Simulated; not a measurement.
# Ga_N in GaN (P6_3mc), charge 0

Wanted: the geometry of Ga_N at charge 0 in GaN (P6_3mc), and the states that it brings. We take a cell of 72 host atoms with 1 N taken out and 1 Ga put in.

Program: an electronic-structure code. Level of theory: plane-wave PAW DFT, r2SCAN; relaxation and single points of a defect supercell. Results are calculated unless marked as measured.

### Step 1. Set-up

The cell holds 72 atoms: 37 Ga and 35 N. Its edges and angles: a = 9.550 Å, b = 9.550 Å, c = 10.368 Å, α = 90.0°, β = 90.0°, γ = 120.0°. It derives from GaN (space group P6_3mc). Nearest the centre at fractional (0.556, 0.444, 0.438): Ga35 at 0.00 Å, Ga26 at 1.95 Å, Ga58 at 1.95 Å, Ga34 at 1.95 Å, Ga33 at 1.95 Å, N28 at 3.18 Å, N32 at 3.18 Å, N60 at 3.18 Å.

As a file:

```xyz
72
Lattice="9.5498 0.0000 0.0000 -4.7749 8.2704 0.0000 0.0000 0.0000 10.3677" Properties=species:S:1:pos:R:3 pbc="T T T"
Ga    1.5916    0.9189    2.5873
Ga    0.0000    1.8379    5.1792
N     1.5916    0.9189    4.5405
N     0.0000    1.8379    1.9486
Ga    1.5916    0.9189    7.7711
Ga    0.0000    1.8379   10.3630
N     1.5916    0.9189    9.7243
N     0.0000    1.8379    7.1324
Ga    0.0000    3.6757    2.5873
Ga   -1.5916    4.5947    5.1792
N     0.0000    3.6757    4.5405
N    -1.5916    4.5947    1.9486
Ga    0.0000    3.6757    7.7711
Ga   -1.5916    4.5947   10.3630
N     0.0000    3.6757    9.7243
N    -1.5916    4.5947    7.1324
Ga   -1.5916    6.4325    2.5873
Ga   -3.1833    7.3515    5.1792
N    -1.5916    6.4325    4.5405
N    -3.1833    7.3515    1.9486
Ga   -1.5916    6.4325    7.7711
Ga   -3.1833    7.3515   10.3630
N    -1.5916    6.4325    9.7243
N    -3.1833    7.3515    7.1324
Ga    4.7749    0.9189    2.5873
Ga    3.1833    1.8379    5.1792
N     4.7749    0.9189    4.5405
N     3.1833    1.8379    1.9486
Ga    4.7749    0.9189    7.7711
Ga    3.1833    1.8379   10.3630
N     4.7749    0.9189    9.7243
N     3.1833    1.8379    7.1324
Ga    3.1833    3.6757    2.5873
Ga    1.5916    4.5947    5.1792
Ga    3.1833    3.6757    4.5405
N     1.5916    4.5947    1.9486
Ga    3.1833    3.6757    7.7711
Ga    1.5916    4.5947   10.3630
N     3.1833    3.6757    9.7243
N     1.5916    4.5947    7.1324
Ga    1.5916    6.4325    2.5873
Ga    0.0000    7.3515    5.1792
N     1.5916    6.4325    4.5405
N     0.0000    7.3515    1.9486
Ga    1.5916    6.4325    7.7711
Ga    0.0000    7.3515   10.3630
N     1.5916    6.4325    9.7243
N     0.0000    7.3515    7.1324
Ga    7.9582    0.9189    2.5873
Ga    6.3665    1.8379    5.1792
N     7.9582    0.9189    4.5405
N     6.3665    1.8379    1.9486
Ga    7.9582    0.9189    7.7711
Ga    6.3665    1.8379   10.3630
N     7.9582    0.9189    9.7243
N     6.3665    1.8379    7.1324
Ga    6.3665    3.6757    2.5873
Ga    4.7749    4.5947    5.1792
N     6.3665    3.6757    4.5405
N     4.7749    4.5947    1.9486
Ga    6.3665    3.6757    7.7711
Ga    4.7749    4.5947   10.3630
N     6.3665    3.6757    9.7243
N     4.7749    4.5947    7.1324
Ga    4.7749    6.4325    2.5873
Ga    3.1833    7.3515    5.1792
N     4.7749    6.4325    4.5405
N     3.1833    7.3515    1.9486
Ga    4.7749    6.4325    7.7711
Ga    3.1833    7.3515   10.3630
N     4.7749    6.4325    9.7243
N     3.1833    7.3515    7.1324
```

The host's dielectric constants go in as inputs: (5.83, 5.83, 6.02) for the electrons alone, (10.10, 10.10, 11.19) with the ions, computed on the host (DFPT, PBEsol, on the r2SCAN cell), and a cell off the functional's own equilibrium shifts the ionic part.

The cell's shortest repeat is 9.5 Å.

The total moment is held at 2 μB.

### Step 2. Relaxation, r2SCAN

Each atom starts 0.05 Å or so off its site in a random direction: a symmetric start keeps its symmetry, and would miss off-centre moves and Jahn–Teller distortions. Forces are taken at one point at (¼, ¼, ¼). The moment is locked at 2 μB to get this spin state; other moments, where tried, are runs of their own.

q0_M2.relax/input.yaml reads:

```yaml
crystal:
  lattice:
    - [3.18327254, 0.0, 0.0]
    - [-1.59163627, 2.75679489, 0.0]
    - [0.0, 0.0, 5.18383161]
  atoms:
    - { symbol: Ga, position: [0.66666667, 0.33333333, 0.49910624] }
    - { symbol: Ga, position: [0.33333333, 0.66666667, 0.99910624] }
    - { symbol: "N", position: [0.66666667, 0.33333333, 0.87589376] }
    - { symbol: "N", position: [0.33333333, 0.66666667, 0.37589376] }
  supercell: [3, 3, 2]
  defects: [{ substitution: { at: 34, symbol: Ga } }]
basis:
  ecutwfc: 500
  xc_grid: 2
hamiltonian:
  xc: r2scan
  pseudopotentials: { kind: paw, paw: { folder: soft_1 } }
kpoints:
  mp_grid: { grid: [1, 1, 1], shift: [0.25, 0.25, 0.25] }
magnetization:
  spin_polarized: true
  initial_magnetization: 2
  spin_locking: { lock_magnetization: hard }
scf:
  occupations: { method: fixed }
  max_iter: 80
output:
  forces: true
  charged_corrections: { epsilon: [5.83, 5.83, 6.02], static_epsilon: [10.1, 10.1, 11.19] }
relax:
  f_tol: 0.02
  max_steps: 80
  random_displacement: { amplitude: 0.05, seed: 7079 }
checkpoint:
  write: "../q0_M2.relax.run"
  compress: false
  write_wavefunctions: true
  write_every: 100000
```

On the command line:

```bash
$ dft run input.yaml --threads 4 --pin off --max-ram 15073MiB --backend cpu --events-out ev --progress --plain --runs-dir out
```

Numbers of over 12 decimals in the logs are rounded to 6 here.

Log:

```text
[... repeated set-up lines and file paths are left out, and long positions are rounded to six places ...]
Warning: This run holds its total moment fixed (magnetization.spin_locking.lock_magnetization: hard) and mixes its density by anderson or broyden (scf.mixing.algorithm, typed or taken by auto). [...]
Engine: dft, aarch64-unknown-linux-gnu
Pseudopotentials: kind: paw
Pseudopotential: Ga, paw, valence charge 13, recommended cutoff 500 eV (meta_gga), soft_1/Ga.paw
Pseudopotential: N, paw, valence charge 5, recommended cutoff 500 eV (meta_gga), soft_1/N.paw
Functional definition: r2SCAN
  parameter k0 = 0.174
  parameter k1 = 0.065
  parameter a1 = 4.9479
  exchange = r2scan_x(k0 = k0, k1 = k1, a1 = a1)
  correlation = r2scan_c
Crystal: 72 atoms, lattice volume = 818.845 Å³
Basis set: ecut = 500 eV, 20899 PW (Γ), exchange–correlation on 144×144×160 points (8 copies of the dense FFT grid, shifted against one another)
Bands: 401, of which v1, the nominal top of the filled ones, is band 328 counted from 1 (327 counted from 0)
Symmetry: 1 space group operations
k-points: 1
Non-local potential: Ga, projectors of the file, l = 0: 2, l = 1: 2, l = 2: 3, l = 3: 1
Non-local potential: N, projectors of the file, l = 0: 2, l = 1: 2, l = 2: 1
PAW form: soft (Blöchl's): semilocal exchange-correlation on the pseudo side does not see the compensation charge
PAW frozen core: Ga, regenerated for the run's functional (the file was generated under x = pbe(κ = 0.804, μ = 0.219515), c = pbe(β = 0.066725))
PAW frozen core: N, regenerated for the run's functional (the file was generated under x = pbe(κ = 0.804, μ = 0.219515), c = pbe(β = 0.066725))
PAW one-centre angular grid: Ga, 590 points (default); XC on 160 Gauss nodes
PAW one-centre angular grid: N, 302 points (default); XC on 160 Gauss nodes
Initial density: superposition of atomic densities (chi_scale 0.1, normalization cell, long waves kept (reshape's long-wave potential 0.47 eV rms))
Starting moments: Σ|m| = 2 μB on 72 of 72 sites
Initial wavefunctions: pseudopotential atomic-orbital guess
Functional: x = r2scan, c = r2scan; τ floored in thin density (d = 2e-4 eV/Å³)
SCF iter   1: F=—  HF=-153762.489045 eV  |F-HF|=—  |Δ(HF+E_count)|=         —  Δρ=5.60e-2 (↑5.50e-2 ↓5.60e-2)  dr2=9.96e1  dr2_τ=2.29e0  dr2_m=9.84e-2  M=2.000 μB ∫|m|=2.050 μB  β_m=1.20  ethr=3.10e-3  ⟨swp⟩=5.0  Hψ=2168  notcnv=0  defer=134
preconditioner: auto → Resta (q_TF=auto, 2.629 Å⁻¹)  ε∞=4.5  [insulator: Δε(μ)=0.151 eV  Ē_g=17.888 eV  n_scr=236 (ndim 8)  ℏωp=33.2 eV  f_vac=0.000  ε∞_Penn≈4.5]
spin=Collinear: Resta preconditioning applied to the charge; magnetization (m = ρ↑ − ρ↓) channel mixes plain (no charge-response kernel on spin).
SCF iter   2: F=—  HF=-153747.462618 eV  |F-HF|=—  |Δ(HF+E_count)|=    1.50e1  Δρ=3.65e-2 (↑3.65e-2 ↓3.60e-2)  dr2=3.62e1  dr2_τ=1.08e-1  dr2_m=7.15e-2  M=2.000 μB ∫|m|=2.445 μB  β_m=1.20  ethr=3.10e-3  ⟨swp⟩=2.0  Hψ=1320  notcnv=0  defer=138  κ⁻¹=1.0e0(r=1)
SCF iter   3: F=—  HF=-153744.179109 eV  |F-HF|=—  |Δ(HF+E_count)|=    3.28e0  Δρ=1.70e-2 (↑1.61e-2 ↓1.70e-2)  dr2=5.66e0  dr2_τ=3.55e-2  dr2_m=6.30e-2  M=2.000 μB ∫|m|=2.475 μB  β_m=1.20  ethr=3.10e-3  ⟨swp⟩=2.5  Hψ=1321  notcnv=0  defer=141  κ⁻¹=9.1e-2(r=2)
SCF iter   4: F=—  HF=-153744.108852 eV  |F-HF|=—  |Δ(HF+E_count)|=   7.03e-2  Δρ=9.35e-3 (↑9.35e-3 ↓9.11e-3)  dr2=1.66e0  dr2_τ=1.59e-2  dr2_m=4.79e-3  M=2.000 μB ∫|m|=2.283 μB  β_m=1.20  ethr=8.62e-4  ⟨swp⟩=2.0  Hψ=887  notcnv=0  defer=141  κ⁻¹=1.3e-2(r=3)
SCF iter   5: F=—  HF=-153744.025019 eV  |F-HF|=—  |Δ(HF+E_count)|=   8.38e-2  Δρ=2.77e-3 (↑2.77e-3 ↓2.77e-3)  dr2=1.96e-1  dr2_τ=1.68e-3  dr2_m=5.97e-3  M=2.000 μB ∫|m|=2.205 μB  β_m=1.20  ethr=2.54e-4  ⟨swp⟩=2.0  Hψ=1266  notcnv=0  defer=142  κ⁻¹=4.2e-3(r=4)
SCF iter   6: F=—  HF=-153744.063176 eV  |F-HF|=—  |Δ(HF+E_count)|=   3.82e-2  Δρ=1.78e-3 (↑1.74e-3 ↓1.78e-3)  dr2=8.34e-2  dr2_τ=4.00e-4  dr2_m=4.01e-4  M=2.000 μB ∫|m|=2.197 μB  β_m=1.20  ethr=2.99e-5  ⟨swp⟩=2.0  Hψ=992  notcnv=0  defer=142  κ⁻¹=4.1e-4(r=5)
SCF iter   7: F=—  HF=-153744.090359 eV  |F-HF|=—  |Δ(HF+E_count)|=   2.72e-2  Δρ=9.50e-4 (↑9.50e-4 ↓9.06e-4)  dr2=1.75e-2  dr2_τ=9.94e-5  dr2_m=2.98e-4  M=2.000 μB ∫|m|=2.209 μB  β_m=1.20  ethr=1.27e-5  ⟨swp⟩=2.5  Hψ=1264  notcnv=0  defer=142  κ⁻¹=2.0e-4(r=6)
SCF iter   8: F=—  HF=-153744.097500 eV  |F-HF|=—  |Δ(HF+E_count)|=   7.14e-3  Δρ=4.40e-4 (↑4.29e-4 ↓4.40e-4)  dr2=3.68e-3  dr2_τ=1.48e-5  dr2_m=5.95e-5  M=2.000 μB ∫|m|=2.206 μB  β_m=1.20  ethr=2.66e-6  ⟨swp⟩=2.0  Hψ=1257  notcnv=0  defer=142  κ⁻¹=2.7e-5(r=7)
SCF iter   9: F=—  HF=-153744.098418 eV  |F-HF|=—  |Δ(HF+E_count)|=   9.19e-4  Δρ=2.59e-4 (↑2.19e-4 ↓2.59e-4)  dr2=1.57e-3  dr2_τ=3.86e-6  dr2_m=1.81e-5  M=2.000 μB ∫|m|=2.203 μB  β_m=1.20  ethr=5.61e-7  ⟨swp⟩=2.0  Hψ=1286  notcnv=0  defer=136  κ⁻¹=9.0e-6(r=8)
SCF iter  10: F=—  HF=-153744.098452 eV  |F-HF|=—  |Δ(HF+E_count)|=   3.43e-5  Δρ=1.18e-4 (↑1.18e-4 ↓1.16e-4)  dr2=5.35e-4  dr2_τ=1.02e-6  dr2_m=1.94e-6  M=2.000 μB ∫|m|=2.204 μB  β_m=1.20  ethr=2.40e-7  ⟨swp⟩=2.0  Hψ=1333  notcnv=0  defer=142  κ⁻¹=5.4e-6(r=8)
SCF iter  11: F=—  HF=-153744.098429 eV  |F-HF|=—  |Δ(HF+E_count)|=   2.32e-5  Δρ=6.19e-5 (↑5.68e-5 ↓6.19e-5)  dr2=5.25e-5  dr2_τ=9.64e-7  dr2_m=1.20e-5  M=2.000 μB ∫|m|=2.204 μB  β_m=1.20  ethr=8.15e-8  ⟨swp⟩=2.0  Hψ=1264  notcnv=0  defer=142  κ⁻¹=2.4e-5(r=8)
SCF iter  12: F=—  HF=-153744.098503 eV  |F-HF|=—  |Δ(HF+E_count)|=   7.36e-5  Δρ=7.97e-5 (↑2.96e-5 ↓7.97e-5)  dr2=9.01e-5  dr2_τ=6.36e-7  dr2_m=1.18e-5  M=2.000 μB ∫|m|=2.204 μB  β_m=1.20  ethr=8.01e-9  ⟨swp⟩=3.0  Hψ=1542  notcnv=0  defer=142  κ⁻¹=7.7e-6(r=8)
SCF iter  13: F=—  HF=-153744.098525 eV  |F-HF|=—  |Δ(HF+E_count)|=   2.22e-5  Δρ=6.64e-5 (↑2.90e-5 ↓6.64e-5)  dr2=6.70e-5  dr2_τ=4.25e-7  dr2_m=7.22e-6  M=2.000 μB ∫|m|=2.204 μB  β_m=1.20  ethr=8.01e-9  ⟨swp⟩=2.5  Hψ=1399  notcnv=0  defer=142  κ⁻¹=1.5e-5(r=8)
SCF iter  14: F=—  HF=-153744.098552 eV  |F-HF|=—  |Δ(HF+E_count)|=   2.72e-5  Δρ=3.06e-5 (↑2.43e-5 ↓3.06e-5)  dr2=1.47e-5  dr2_τ=8.93e-8  dr2_m=5.92e-7  M=2.000 μB ∫|m|=2.204 μB  β_m=1.20  ethr=8.01e-9  ⟨swp⟩=3.0  Hψ=1542  notcnv=0  defer=142  κ⁻¹=1.2e-5(r=8)
SCF iter  15: F=-153744.098566 eV  HF=-153744.098563 eV  |F-HF|=3.20e-6  |Δ(HF+E_count)|=   1.02e-5  Δρ=1.60e-5 (↑1.60e-5 ↓1.57e-5)  dr2=3.90e-6  dr2_τ=2.42e-8  dr2_m=5.77e-8  M=2.000 μB ∫|m|=2.204 μB  ethr=1.52e-9  ⟨swp⟩=4.0  Hψ=2336  notcnv=0
SCF 1 converged in 15 iterations: F = -153744.098566 eV  dr2 = 3.90e-6
  greatest PAW one-centre occupation: 0.995 electrons in one spin orbital (limit 2), on the Ga atom at site 57 (counted from 0), in its partial waves of l = 2
[...]
SCF iter   3: F=—  HF=-153749.655974 eV  |F-HF|=—  |Δ(HF+E_count)|=   2.66e-4  Δρ=2.72e-4 (↑2.47e-4 ↓2.72e-4)  dr2=2.35e-3  dr2_τ=2.81e-6  dr2_m=2.94e-6  M=2.000 μB ∫|m|=2.192 μB  β_m=1.20  ethr=6.85e-7  ⟨swp⟩=2.0  Hψ=1255  notcnv=0  defer=133  κ⁻¹=2.0e-1(r=2)
SCF iter   4: F=—  HF=-153749.655480 eV  |F-HF|=—  |Δ(HF+E_count)|=   4.94e-4  Δρ=1.10e-4 (↑1.10e-4 ↓1.00e-4)  dr2=2.05e-4  dr2_τ=1.63e-6  dr2_m=3.06e-5  M=2.000 μB ∫|m|=2.192 μB  β_m=1.20  ethr=3.58e-7  ⟨swp⟩=2.5  Hψ=1262  notcnv=0  defer=141  κ⁻¹=2.1e-2(r=3)
SCF iter   5: F=—  HF=-153749.655677 eV  |F-HF|=—  |Δ(HF+E_count)|=   1.97e-4  Δρ=4.54e-5 (↑4.16e-5 ↓4.54e-5)  dr2=5.53e-5  dr2_τ=1.90e-7  dr2_m=1.18e-6  M=2.000 μB ∫|m|=2.192 μB  β_m=1.20  ethr=3.13e-8  ⟨swp⟩=3.0  Hψ=1544  notcnv=0  defer=132  κ⁻¹=2.9e-3(r=4)
SCF iter   6: F=—  HF=-153749.656196 eV  |F-HF|=—  |Δ(HF+E_count)|=   5.19e-4  Δρ=2.98e-5 (↑2.98e-5 ↓2.73e-5)  dr2=1.99e-5  dr2_τ=6.33e-8  dr2_m=2.43e-7  M=2.000 μB ∫|m|=2.192 μB  β_m=1.20  ethr=8.43e-9  ⟨swp⟩=2.0  Hψ=1253  notcnv=0  defer=132  κ⁻¹=2.2e-3(r=5)
SCF iter   7: F=—  HF=-153749.656203 eV  |F-HF|=—  |Δ(HF+E_count)|=   7.13e-6  Δρ=1.11e-5 (↑1.02e-5 ↓1.11e-5)  dr2=3.30e-6  dr2_τ=1.55e-8  dr2_m=6.86e-8  M=2.000 μB ∫|m|=2.192 μB  β_m=1.20  ethr=3.04e-9  ⟨swp⟩=2.0  Hψ=1256  notcnv=0  defer=132  κ⁻¹=2.3e-4(r=6)
SCF iter   8: F=—  HF=-153749.656204 eV  |F-HF|=—  |Δ(HF+E_count)|=   9.48e-7  Δρ=7.25e-6 (↑5.28e-6 ↓7.25e-6)  dr2=1.08e-6  dr2_τ=3.72e-9  dr2_m=3.92e-8  M=2.000 μB ∫|m|=2.192 μB  β_m=1.20  ethr=5.03e-10  ⟨swp⟩=2.0  Hψ=1099  notcnv=0  defer=132  κ⁻¹=8.3e-5(r=7)
SCF iter   9: F=—  HF=-153749.656204 eV  |F-HF|=—  |Δ(HF+E_count)|=   2.32e-7  Δρ=2.79e-6 (↑2.26e-6 ↓2.79e-6)  dr2=2.02e-7  dr2_τ=1.05e-9  dr2_m=7.85e-9  M=2.000 μB ∫|m|=2.192 μB  β_m=1.20  ethr=1.64e-10  ⟨swp⟩=2.0  Hψ=1316  notcnv=0  defer=132  κ⁻¹=2.0e-5(r=8)
SCF iter  10: F=—  HF=-153749.656204 eV  |F-HF|=—  |Δ(HF+E_count)|=   7.90e-8  Δρ=9.76e-7 (↑9.76e-7 ↓9.32e-7)  dr2=2.01e-8  dr2_τ=1.20e-10  dr2_m=7.01e-10  M=2.000 μB ∫|m|=2.192 μB  β_m=1.20  ethr=1.52e-11  ⟨swp⟩=4.0  Hψ=2336  notcnv=0  κ⁻¹=2.5e-6(r=8)
SCF iter  11: F=-153749.656204 eV  HF=-153749.656204 eV  |F-HF|=1.46e-8  |Δ(HF+E_count)|=   2.76e-8  Δρ=6.54e-7 (↑6.34e-7 ↓6.54e-7)  dr2=9.08e-9  dr2_τ=4.44e-11  dr2_m=8.17e-11  M=2.000 μB ∫|m|=2.192 μB  ethr=3.07e-12  ⟨swp⟩=3.0  Hψ=1866  notcnv=0
SCF 11 converged in 11 iterations: F = -153749.656204 eV  dr2 = 9.08e-9
relax step  11: F+E_penalty+E_count = -153749.65620395 eV  Δ(F+E_penalty+E_count) = -7.602e-4 eV  max|allowed force component| = 1.445e-2 eV/Å  Δτ_max = 0.0108 Å  (11 SCF iters, accepted)
NSCF: frozen V_eff on 1 k-points
the band table was solved once a step of the walk had ended and its energy, with any forces and stress, was formed, with the checks that follow a solve (3010 applications of the Hamiltonian). They found nothing against the state; [...]
iter 1 solved again at ethr=1.39e-12 eV; its pass at ethr=3.10e-3 eV (dr2=9.12e-9 eV) is discarded
SCF iter   1: F=—  HF=-153749.656204 eV  |F-HF|=—  |Δ(HF+E_count)|=         —  Δρ=6.55e-7 (↑6.34e-7 ↓6.55e-7)  dr2=9.09e-9  dr2_τ=4.45e-11  dr2_m=8.18e-11  M=2.000 μB ∫|m|=2.192 μB  β_m=1.20  ethr=1.39e-12  ⟨swp⟩=2.0  Hψ=2887  notcnv=0
SCF iter   2: F=-153749.656204 eV  HF=-153749.656204 eV  |F-HF|=8.03e-9  |Δ(HF+E_count)|=   7.89e-9  Δρ=5.09e-7 (↑5.09e-7 ↓5.01e-7)  dr2=5.96e-9  dr2_τ=2.55e-11  dr2_m=7.41e-12  M=2.000 μB ∫|m|=2.192 μB  ethr=1.39e-12  ⟨swp⟩=2.0  Hψ=1466  notcnv=0
SCF 12 converged in 2 iterations: F = -153749.656204 eV  dr2 = 5.96e-9
NSCF: frozen V_eff on 1 k-points
the band table was solved once a step of the walk had ended and its energy, with any forces and stress, was formed, with the checks that follow a solve (2222 applications of the Hamiltonian). They found nothing against the state; [...]
SCF converged after 2 iterations
Stability not checked: this state was not tested for a lower state beside it, because the mixer in use, unlike msr1, does not test its closes by its own steps (another_mixer; see scf.mixing.algorithm and scf.lower_state_search)
Magnetization: 2.0000 μB (329.0000 up, 327.0000 down)
Absolute magnetization: 2.2073 μB (∫|ρ↑−ρ↓|, with the PAW one-centre terms)
Spin contamination: 0.0091 ħ² per cell (⟨S²⟩ above its minimum at these occupations)
Per-site moments (μB) at R_I (Å): [(-5.4117651456627985e-5, 0.801584), (-0.000619985, 0.801156), (0.017204, 0.784081), [... 69 left out ...]
Free energy (F): -153749.656204 eV
Harris-Foulkes:  -153749.656204 eV  (|F-HF|=8.03e-9)
Internal energy: -153749.656204 eV  (E = F + TS)
E sigma→0 (E₀):  -153749.656204 eV
Fermi energy:    11.055894 (↑ 10.952612, ↓ 11.055894) eV
--- Per-component energies (eV) ---
  E_band       = -472.782731
  E_kinetic    = 8664.171354
  E_local      = -51807.803187  (includes V_loc(G=0)·N_el)
  E_nonlocal   = -2043.057456
  E_hartree    = 33059.914214
  E_xc         = -4182.482179
  E_vxc        = -5033.980419  (∫ρ·V_xc dr)
  E_paw        = -78950.727004  (= ΣΔE_a)
  E_vpaw       = -16646.244938  (= ΣTr[D̂ρ^β])
  E_aug_tail   = 0.000969  (compensation charges beyond the density's cutoff)
  E_vtau       = 274.302667  (kinetic-family band-sum trace: ∫τ·v_τ [+ j·A + Jᵃ·Aᵃ] dr)
  E_ewald      = -58464.474729
  E_core_change = -25.198186  (= ΣΔE_core)
  E_smearing   = -0.000000  (= −TS)
  E_closure    = -0.000000  (closes the sum)
  Σ components = -153749.656204   (vs F -153749.656204, Δ=0.00e0)
--- Forces (eV/Å), atoms counted from 1 ---
  atom   1  Ga    -0.00050566    -0.00027592     0.00212940
  atom   2  Ga     0.00183766    -0.00057112    -0.00088609
  [... 23 atoms left out ...]
  atom  26  Ga    -0.00534709     0.00642765     0.01447810
  [... 1 atom left out ...]
  atom  28  N     -0.00003671     0.00020790     0.00909779
  [... 3 atoms left out ...]
  atom  32  N      0.00200244    -0.00243921     0.00260740
  atom  33  Ga    -0.00022784     0.01306232     0.00279739
  atom  34  Ga     0.00970030    -0.01241568    -0.00635845
  atom  35  Ga    -0.00755646     0.00803414     0.00699114
  atom  36  N     -0.00151088    -0.00211967     0.00102130
  [... 21 atoms left out ...]
  atom  58  Ga    -0.00216125    -0.00593588    -0.01128773
  [... 1 atom left out ...]
  atom  60  N      0.00407569    -0.00050029    -0.00396840
  [... 3 atoms left out ...]
  atom  64  N     -0.00428219     0.00035165    -0.00093368
  [... 8 atoms left out ...]
  max |Σ_I F_I| component: 2.20e-3 eV/Å
--- Band table (eV) ---
  k-point 0 ↑: bands = ["-7.0532", "-6.8519", "-6.8244", "-6.7547", [... 393 left out ...] "18.9405", "19.0050", "19.1333", "19.2377"]
  k-point 0 ↓: bands = ["-7.0309", "-6.8269", "-6.7975", "-6.7307", [... 393 left out ...] "19.0036", "19.0393", "19.1829", "19.2965"]
--- Relaxed structure (11 steps of the walk, 10 accepted, 0 SCFs on fresh bases) ---
  F+E_penalty+E_count = -153749.65620395 eV   max|allowed force component| = 1.445e-2 eV/Å
  atoms:
    - { symbol: Ga, position: [0.221722, 0.108834, 0.248321] }
    - { symbol: Ga, position: [0.112312, 0.223393, 0.498980] }
    [... 23 atoms left out ...]
    - { symbol: Ga, position: [0.427425, 0.192296, 0.504234] }
    [... 1 atom left out ...]
    - { symbol: N, position: [0.436826, 0.207148, 0.173386] }
    [... 3 atoms left out ...]
    - { symbol: N, position: [0.442853, 0.217875, 0.691632] }
    - { symbol: Ga, position: [0.547800, 0.433626, 0.214357] }
    - { symbol: Ga, position: [0.433130, 0.574910, 0.512968] }
    - { symbol: Ga, position: [0.558748, 0.447450, 0.430442] }
    - { symbol: N, position: [0.440859, 0.556984, 0.178080] }
    [... 21 atoms left out ...]
    - { symbol: Ga, position: [0.804719, 0.575779, 0.514910] }
    [... 1 atom left out ...]
    - { symbol: N, position: [0.780273, 0.555886, 0.179863] }
    [... 3 atoms left out ...]
    - { symbol: N, position: [0.788289, 0.561324, 0.700715] }
    [... 8 atoms left out ...]
```

Wall time 14 min (4 threads of Arm Neoverse V2, shared host); peak memory 5 GiB; 55 min of CPU time.

The steps of the relaxation:

| step | energy less that of the first step (eV) | largest force component (eV/Å) |
| --- | --- | --- |
| 1 | 0.0000 | 7.9641 |
| 2 | -4.4717 | 1.6862 |
| 3 | -5.4698 | 0.7235 |
| 4 | -5.3826 | 1.0540 |
| 5 | -5.5325 | 0.2290 |
| 6 | -5.5450 | 0.1040 |
| 7 | -5.5488 | 0.0936 |
| 8 | -5.5499 | 0.1436 |
| 9 | -5.5554 | 0.0693 |
| 10 | -5.5569 | 0.0370 |
| 11 | -5.5576 | 0.0145 |

Relaxation step 4 was tried and not accepted.

The atoms that moved most (Å, from the sites as typed, ahead of the random displacement, the mean shift of all atoms taken out):

| atom | dx | dy | dz | length |
| --- | --- | --- | --- | --- |
| Ga33 | -0.024 | -0.090 | -0.364 | 0.375 |
| Ga34 | -0.202 | 0.159 | 0.140 | 0.293 |
| Ga58 | 0.159 | 0.167 | 0.161 | 0.281 |
| Ga26 | -0.021 | -0.248 | 0.050 | 0.254 |
| N28 | -0.002 | -0.125 | -0.150 | 0.195 |
| N64 | 0.071 | 0.047 | 0.134 | 0.159 |
| Ga30 | -0.003 | -0.050 | -0.112 | 0.122 |
| N40 | -0.039 | 0.033 | 0.099 | 0.111 |

The largest force component ends at 0.0145 eV/Å, within the tolerance of 0.02 eV/Å. The energy fell by 5.56 eV, counted from the randomly displaced start.

Neighbours of Ga35 at the end:

| atom | distance (Å) |
| --- | --- |
| Ga58 | 2.215 |
| Ga33 | 2.244 |
| Ga26 | 2.245 |
| Ga34 | 2.261 |
| N60 | 3.179 |
| N59 | 3.196 |
| N36 | 3.223 |
| N11 | 3.234 |
| N43 | 3.237 |
| N67 | 3.241 |
| N27 | 3.250 |
| Ga37 | 3.252 |
| N3 | 3.288 |

(Continued in part 2 of 2.)

[Logs are printed without paths, hosts, clocks, repeated set-up lines and the standing remarks that a program may print on its own settings, such as how far it seeks lower states.]

[Hosts, paths, dates, database ids (printed as entryN), source tags and the programs' standing remarks are cut or masked in the printed files.]

[A defect's name tells the site on which it was built; relaxed atoms can leave that site.]

[For some hosts the program warned that the k-mesh of the response run may be too coarse for force constants and the static dielectric constant; such warnings are not shown here.]
